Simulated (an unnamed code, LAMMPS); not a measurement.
# Hybrid functionals on liquid (K,Li)2CO3 at 900 K (180 atoms)

Aim: see how levels and forces of liquid (K,Li)2CO3 at 900 K (180 atoms) change from semilocal to hybrid functionals, and at what cost.

Method: Kohn-Sham DFT, PBE, PAW (set soft_2), plane waves, in the unnamed code.

**1. Set-up**

The cell holds 180 atoms: 30 C, 90 O, 23 K and 37 Li. Its edges and angles: a = 13.627 Å, b = 13.627 Å, c = 13.627 Å, α = 90.0°, β = 90.0°, γ = 90.0°. 23 K+, 37 Li+, 30 CO3 2- placed at random, at 1.94 g/cm³; overlaps pushed apart, then 10 ps at 1300 K with harmonic planar carbonate ions with charges +1 on C and -1 on O; Joung-Cheatham ions (J. Phys. Chem. B 112, 9020 (2008)); charges of ions scaled by 0.8. Snapshot after 20 ps at 900 K and fixed volume. The starting density is a measured one.

Before any run, some limits are plain. The starting topology of bonds comes from the classical model, and needn't be the one that DFT or experiment would give. Only the Γ point is sampled, in a cell whose shortest periodic width is 14 Å.

**2. How the cell was made**

A classical potential makes the cell.

This step: classical MD, harmonic planar carbonate ions with charges +1 on C and -1 on O; Joung-Cheatham ions (J. Phys. Chem. B 112, 9020 (2008)); charges of ions scaled by 0.8 (LAMMPS 22 Jul 2025 - Update 4).

in.lmp

```
# liquid (K,Li)2CO3
units real
atom_style full
boundary p p p
bond_style harmonic
angle_style harmonic
dihedral_style opls
improper_style harmonic
special_bonds lj 0 0 0.5 coul 0 0 0.75
read_data data.lmp
neigh_modify delay 0 every 1 check yes one 4000
comm_modify cutoff 12.0
timestep 0.5
thermo_style custom step time temp pe press density
thermo_modify norm yes
# push overlapping molecules apart
pair_style soft 2.6
pair_coeff * * 0.0
variable a equal ramp(1,60)
fix ad all adapt 1 pair soft a * * v_a
velocity all create 1300 60840 mom yes dist gaussian
fix lim all nve/limit 0.03
fix lan all langevin 1300 1300 50 60841 zero yes
thermo 1000
run 3000 post no
unfix ad
pair_style lj/cut/coul/long 9.0
pair_modify mix arithmetic tail yes
pair_coeff 1 1 0.0860 3.4000   # C
pair_coeff 2 2 0.1553 3.1660   # O
pair_coeff 3 3 0.4297 2.8384   # K
pair_coeff 4 4 0.3367 1.4094   # Li
kspace_style pppm 1.0e-4
thermo 100
# [... 16 lines left out ...]
compute msd all msd com yes
thermo 5000
fix md all nvt temp 900 900 100
run 20000 post no
print "== T900: mean square displacement over the hold $(c_msd[4]:%.2f) A^2"
unfix md
uncompute msd
write_dump all custom T900.dump id type xs ys zs modify sort id
```

Run with:

```sh
> lmp -in in.lmp -log none -nocite
```

Numbers of over 12 decimals in the logs are rounded to 6 here.

Output:

```text
LAMMPS (22 Jul 2025 - Update 4)
Reading data file ...
  orthogonal box = (0 0 0) to (13.62692 13.62692 13.62692)
  180 atoms
  orthogonal box = (0 0 0) to (13.62692 13.62692 13.62692)
  90 bonds
  90 angles
  30 impropers
   Step          Time           Temp          PotEng         Press         Density
         0   0              1300           0.085646449    14170.61       1.9399996
      1000   500            1440.1749      2.5786779      46856.363      1.9399996
      2000   1000           1286.9652      2.9286453      59801.046      1.9399996
      3000   1500           1346.5072      2.9414433      65261.582      1.9399996
PPPM initialization ...
  G vector (1/distance) = 0.30606277
  grid = 9 9 9
  estimated relative force accuracy = 8.1541455e-05
   Step          Time           Temp          PotEng         Press         Density
      3000   1500           1346.5072     -21.050378      128772.69      1.9399996
      3100   1550           1346.5072     -57.795121      5167.196       1.9399996
      3200   1600           1346.5072     -58.453398      1836.2059      1.9399996
      3300   1650           1346.5072     -58.642467      1551.4793      1.9399996
Minimization stats:
  Stopping criterion = max iterations
  Energy initial, next-to-last, final =
     -21.0503782558367  -58.6408322339025  -58.6424671254943
  Force two-norm initial, final = 1845.3401 16.707423
  Iterations, force evaluations = 300 557
   Step          Time           Temp          PotEng         Press         Density
         0   0              1300          -58.642467      1103.2014      1.9399996
      1000   500            1307.0486     -54.500615      26595.134      1.9399996
      2000   1000           1442.5687     -54.886613      7794.4157      1.9399996
   Step          Time           Temp          PotEng         Press         Density
      2000   1000           1442.5687     -54.886613      7794.4157      1.9399996
[... 5 lines left out ...]
   Step          Time           Temp          PotEng         Press         Density
[... 4 lines left out ...]
   Step          Time           Temp          PotEng         Press         Density
[... 2 lines left out ...]
     25000   24000          859.51894     -55.922147     -2576.6392      1.9399996
     30000   29000          872.38199     -56.002611      624.32462      1.9399996
     35000   34000          854.02091     -56.179799     -5601.9464      1.9399996
     37000   36000          940.05918     -55.882812     -5581.0152      1.9399996
== T900: mean square displacement over the hold 13.11 A^2
```

The input also reads data.lmp (atoms, bonds and types; not printed here).

**3. Plane-wave single point**

This run is the reference for what follows, at a cutoff of 420 eV.

input.yaml

```yaml
crystal:
  lattice:
    - [13.62692, 0.0, 0.0]
    - [0.0, 13.62692, 0.0]
    - [0.0, 0.0, 13.62692]
  atoms:
    - { symbol: C, position: [0.10428, 0.00336, 0.90587] }
    - { symbol: O, position: [0.12764, 0.97007, 0.82532] }
    - { symbol: O, position: [0.03351, 0.06578, 0.90122] }
    - { symbol: O, position: [0.16305, 0.99837, 0.97718] }
    - { symbol: C, position: [0.43819, 0.08729, 0.10914] }
    - { symbol: O, position: [0.46764, 0.00249, 0.09361] }
    - { symbol: O, position: [0.46212, 0.12918, 0.18578] }
    - { symbol: O, position: [0.36319, 0.10916, 0.06728] }
    - { symbol: C, position: [0.1095, 0.8343, 0.10865] }
    - { symbol: O, position: [0.03062, 0.86576, 0.10516] }
    - { symbol: O, position: [0.09309, 0.7428, 0.11877] }
    - { symbol: O, position: [0.19003, 0.87143, 0.1481] }
    - { symbol: C, position: [0.91113, 0.06548, 0.39872] }
    - { symbol: O, position: [0.8877, 0.12479, 0.3292] }
    - { symbol: O, position: [0.84902, 0.0036, 0.42949] }
    - { symbol: O, position: [0.00231, 0.03246, 0.40841] }
    - { symbol: C, position: [0.50936, 0.01229, 0.46487] }
    - { symbol: O, position: [0.47549, 0.09157, 0.50443] }
    - { symbol: O, position: [0.48804, 0.9941, 0.37092] }
    - { symbol: O, position: [0.5898, 0.99779, 0.48652] }
    - { symbol: C, position: [0.92886, 0.86423, 0.61047] }
    - { symbol: O, position: [0.84589, 0.9185, 0.60419] }
    - { symbol: O, position: [0.00433, 0.91236, 0.58674] }
    - { symbol: O, position: [0.93081, 0.78051, 0.63095] }
    - { symbol: C, position: [0.00461, 0.44576, 0.49256] }
    - { symbol: O, position: [0.07133, 0.49285, 0.54668] }
    - { symbol: O, position: [0.93847, 0.4954, 0.46153] }
    - { symbol: O, position: [0.02617, 0.35837, 0.45496] }
    - { symbol: C, position: [0.4114, 0.50346, 0.60237] }
    - { symbol: O, position: [0.46596, 0.53298, 0.53557] }
    - { symbol: O, position: [0.37758, 0.42487, 0.57576] }
    - { symbol: O, position: [0.41693, 0.5343, 0.69219] }
    [... 142 atom lines left out ...]
    - { symbol: Li, position: [0.1177, 0.09707, 0.76471] }
    - { symbol: Li, position: [0.24409, 0.86435, 0.78736] }
    - { symbol: Li, position: [0.79752, 0.8363, 0.72421] }
    - { symbol: Li, position: [0.13307, 0.62448, 0.2181] }
    - { symbol: Li, position: [0.59571, 0.13712, 0.55677] }
    - { symbol: Li, position: [0.39983, 0.02367, 0.9528] }
kpoints:
  mp_grid: { grid: [1, 1, 1] }
hamiltonian:
  xc: pbe
scf:
  occupations: { method: fixed }
output:
  forces: true
  stress: true
  populations: true
  dos:
    method: { smearing: { sigma: 0.08 } }
    de: 0.1
    projected: { site_lists: { C: [C], K: [K], Li: [Li], O: [O] } }
  eigenvalues: true
  write_density: true
  write_potential: true
  volumetric_format: npy
```

Run with:

```sh
> dft run input.yaml --threads 6 --pin off --max-ram 102400MiB --backend cuda --events-out ev --progress --plain --runs-dir out
```

Output:

```text
Engine: dft, x86_64-unknown-linux-gnu
Pseudopotentials: kind: paw
Pseudopotential: C, paw, valence charge 4, recommended cutoff 420 eV (normal), C.paw
Pseudopotential: O, paw, valence charge 6, recommended cutoff 420 eV (normal), O.paw
Pseudopotential: K, paw, valence charge 9, recommended cutoff 420 eV (normal), K.paw
Pseudopotential: Li, paw, valence charge 3, recommended cutoff 420 eV (normal), Li.paw
[... 5 lines on functional and potentials left out ...]
device memory: the entry about to start is reckoned to put 6.8 GiB on a device that reports 62.3 GiB free
GPU FFT provider: cuFFT
GPU libraries: cuBLAS 13.8.2, cuFFT 12.4.0, cuSOLVER 12.3.4
Crystal: 180 atoms, lattice volume = 2530.423 Å³
Basis set: ecut = 420 eV, 49509 PW (Γ), exchange–correlation on 192×192×192 points (8 copies of the dense FFT grid, shifted against one another)
Bands: 669, of which v1, the nominal top of the filled ones, is band 489 counted from 1 (488 counted from 0)
Symmetry: 1 space group operations
Space group: P1 (ITA 1), of the structure as read, at distance tolerance 1.4e-4 Å
k-points: 1
[... 9 lines on functional and potentials left out ...]
Initial density: superposition of atomic densities (neutral atoms: chi_scale 0, normalization atom), corrected by the library's trained network
Initial wavefunctions: pseudopotential atomic-orbital guess
GPU buffer pool allocated for 884736 grid points (all kernels)
GPU transforms: local potential and band sums: pruned to the plane-wave sphere, on 90×90×90
Functional: x = pbe(κ = 0.804, μ = 0.219515), c = pbe(β = 0.066725)
SCF iter   1: F=—  HF=-101603.309224 eV  |F-HF|=—  |Δ(HF+E_count)|=         —  Δρ=2.76e-3  dr2=2.73e-1  ethr=1.77e-3  ⟨swp⟩=5.0  Hψ=2335  notcnv=0  defer=178
preconditioner: auto → Resta (q_TF=auto, 2.329 Å⁻¹)  ε∞=2.9  [insulator: Δε(μ)=2.418 eV  Ē_g=15.521 eV  n_scr=514 (ndim 8)  ℏωp=21.5 eV  f_vac=0.180  ε∞_Penn≈2.9]
SCF iter   2: F=—  HF=-101603.285432 eV  |F-HF|=—  |Δ(HF+E_count)|=   2.38e-2  Δρ=1.42e-3  dr2=6.49e-2  ethr=2.79e-5  ⟨swp⟩=2.0  Hψ=1042  notcnv=0  defer=178
SCF iter   3: F=—  HF=-101603.302798 eV  |F-HF|=—  |Δ(HF+E_count)|=   1.74e-2  Δρ=6.97e-4  dr2=2.21e-2  ethr=6.64e-6  ⟨swp⟩=3.0  Hψ=900  notcnv=0  defer=178
SCF iter   4: F=—  HF=-101603.303325 eV  |F-HF|=—  |Δ(HF+E_count)|=   5.27e-4  Δρ=2.78e-4  dr2=2.78e-3  ethr=2.26e-6  ⟨swp⟩=3.0  Hψ=900  notcnv=0  defer=178
SCF iter   5: F=—  HF=-101603.303749 eV  |F-HF|=—  |Δ(HF+E_count)|=   4.24e-4  Δρ=1.51e-4  dr2=5.30e-4  ethr=2.84e-7  ⟨swp⟩=2.0  Hψ=920  notcnv=0  defer=178
SCF iter   6: F=—  HF=-101603.303914 eV  |F-HF|=—  |Δ(HF+E_count)|=   1.65e-4  Δρ=5.66e-5  dr2=7.24e-5  ethr=5.42e-8  ⟨swp⟩=2.0  Hψ=924  notcnv=0  defer=178
SCF iter   7: F=—  HF=-101603.308153 eV  |F-HF|=—  |Δ(HF+E_count)|=   4.24e-3  Δρ=2.35e-5  dr2=1.29e-5  ethr=7.40e-9  ⟨swp⟩=2.0  Hψ=1158  notcnv=0  defer=177
SCF iter   8: F=—  HF=-101603.308155 eV  |F-HF|=—  |Δ(HF+E_count)|=   1.56e-6  Δρ=9.32e-6  dr2=2.10e-6  ethr=1.31e-9  ⟨swp⟩=3.0  Hψ=1064  notcnv=0  defer=177
SCF iter   9: F=—  HF=-101603.308156 eV  |F-HF|=—  |Δ(HF+E_count)|=   9.72e-7  Δρ=3.25e-6  dr2=2.71e-7  ethr=2.14e-10  ⟨swp⟩=3.0  Hψ=1047  notcnv=0  defer=178
SCF iter  10: F=-101603.308156 eV  HF=-101603.308156 eV  |F-HF|=2.41e-8  |Δ(HF+E_count)|=   1.31e-7  Δρ=1.79e-6  dr2=7.27e-8  ethr=1.02e-11  ⟨swp⟩=21.0  Hψ=6432  notcnv=0
SCF 1 converged in 10 iterations: F = -101603.308156 eV  dr2 = 7.27e-8
  greatest PAW one-centre occupation: 1.000 electrons in one spin orbital (limit 2), on the Li atom at site 148 (counted from 0), in its partial waves of l = 0
SCF converged after 10 iterations
Free energy (F): -101603.308156 eV
Harris-Foulkes:  -101603.308156 eV  (|F-HF|=2.41e-8)
Internal energy: -101603.308156 eV  (E = F + TS)
E sigma→0 (E₀):  -101603.308156 eV
Fermi energy:    3.451202 eV
--- Per-component energies (eV) ---
  E_band       = -9439.831071
  E_kinetic    = 25346.384984
  E_local      = -73110.395168  (includes V_loc(G=0)·N_el)
  E_nonlocal   = 4244.777750
  E_hartree    = 26637.950887
  E_xc         = -11607.779709
  E_vxc        = -14583.846713  (∫ρ·V_xc dr)
  E_paw        = -36017.249307  (= ΣΔE_a)
  E_vpaw       = -4612.867670  (= ΣTr[D̂ρ^β])
  E_aug_tail   = 0.225342  (compensation charges beyond the density's cutoff)
  E_ewald      = -37097.222936
  E_smearing   = -0.000000  (= −TS)
  E_closure    = 0.000000  (closes the sum)
  Σ components = -101603.308156   (vs F -101603.308156, Δ=0.00e0)
--- Forces (eV/Å), atoms counted from 1 ---
  atom   1  C      2.75372741     2.85302453     3.45751285
  atom   2  O      1.04813961    -3.86127005    -4.99385058
  atom   3  O     -2.66310965     1.33556739     0.58754402
  atom   4  O     -0.21591863    -0.43907282     1.62881303
  atom   5  C      0.03628584    -3.59569177     2.42876699
  atom   6  O      3.11604255    -4.14718856    -1.44869603
  atom   7  O      2.28164452     3.63225707     4.03400724
  atom   8  O     -5.98175839     3.39150849    -4.16352361
  atom   9  C      6.96446643    -3.58480068     5.65841095
  atom  10  O    -10.23013727    10.27330975    -1.97732013
  atom  11  O      3.60870474    -7.40117946    -0.28230998
  atom  12  O      0.15184415     0.75318076    -2.12660884
  atom  13  C      1.53630511    -3.20678983    -2.59782041
  atom  14  O      0.23136413     2.26025812    -0.71575135
[...]
atom 179  Li     1.24542608    -0.38491552    -0.31259551
  atom 180  Li     0.03416879     0.18105387    -0.67656930
  max |Σ_I F_I| component: 8.12e-5 eV/Å
--- Stress (GPa, compression-positive) ---
        6.023093      -0.597182      -0.386936
       -0.597183       5.574873       0.379420
       -0.386936       0.379420       5.743243
  P = ⅓ Tr σ = 5.7804 GPa (57.804 kbar)
--- Band table (eV) ---
  k-point 0: bands = ["-43.1135", "-42.9500", "-42.9294", "-42.7949", [... 653 levels ...], "11.7285", "11.7455", "11.7742", "11.7991", "11.8373", "11.8610", "11.8888", "11.9159", "11.9258", "11.9350", "12.0035", "12.0304"]
--- Löwdin populations: 180 sites ---
  site symbol       q [e]
     0      C      3.3464
     1      O      6.6546
     2      O      6.7163
[...]
179     Li      2.2436
  spilling = 0.009341 (of n_electrons = 978.000000)
```

It took 5.3 s on 1 × NVIDIA H100 80GB HBM3 with 6 threads of AMD EPYC 7R13 (Zen 3), shared host; peak memory 1.4 GiB; 9.6 s of CPU time.

That memory is the host's; the program planned up to 6.8 GiB on the GPU.

The run gave:

- free energy: -101603.3082 eV
- free energy per atom: -564.4628 eV/atom
- SCF cycles: 10
- pressure: 5.78 GPa
- r.m.s. force component: 2.401 eV/Å
- longest force: 14.63 eV/Å
- Fermi energy: 3.451 eV
- gap (highest filled to lowest empty level): 2.097 eV
- spilling of the projection: 0.009341

The r.m.s. force component of 2.4 eV/Å and the pressure of 5.8 GPa set the scale for the differences below.

(Part 1 of 4 ends here.)

[Logs are printed without paths, hosts, clocks, repeated set-up lines and the standing remarks that a program may print on its own settings, such as how far it seeks lower states.]

[Hosts, paths, dates, database ids (printed as entryN), source tags and the programs' standing remarks are cut or masked in the printed files.]
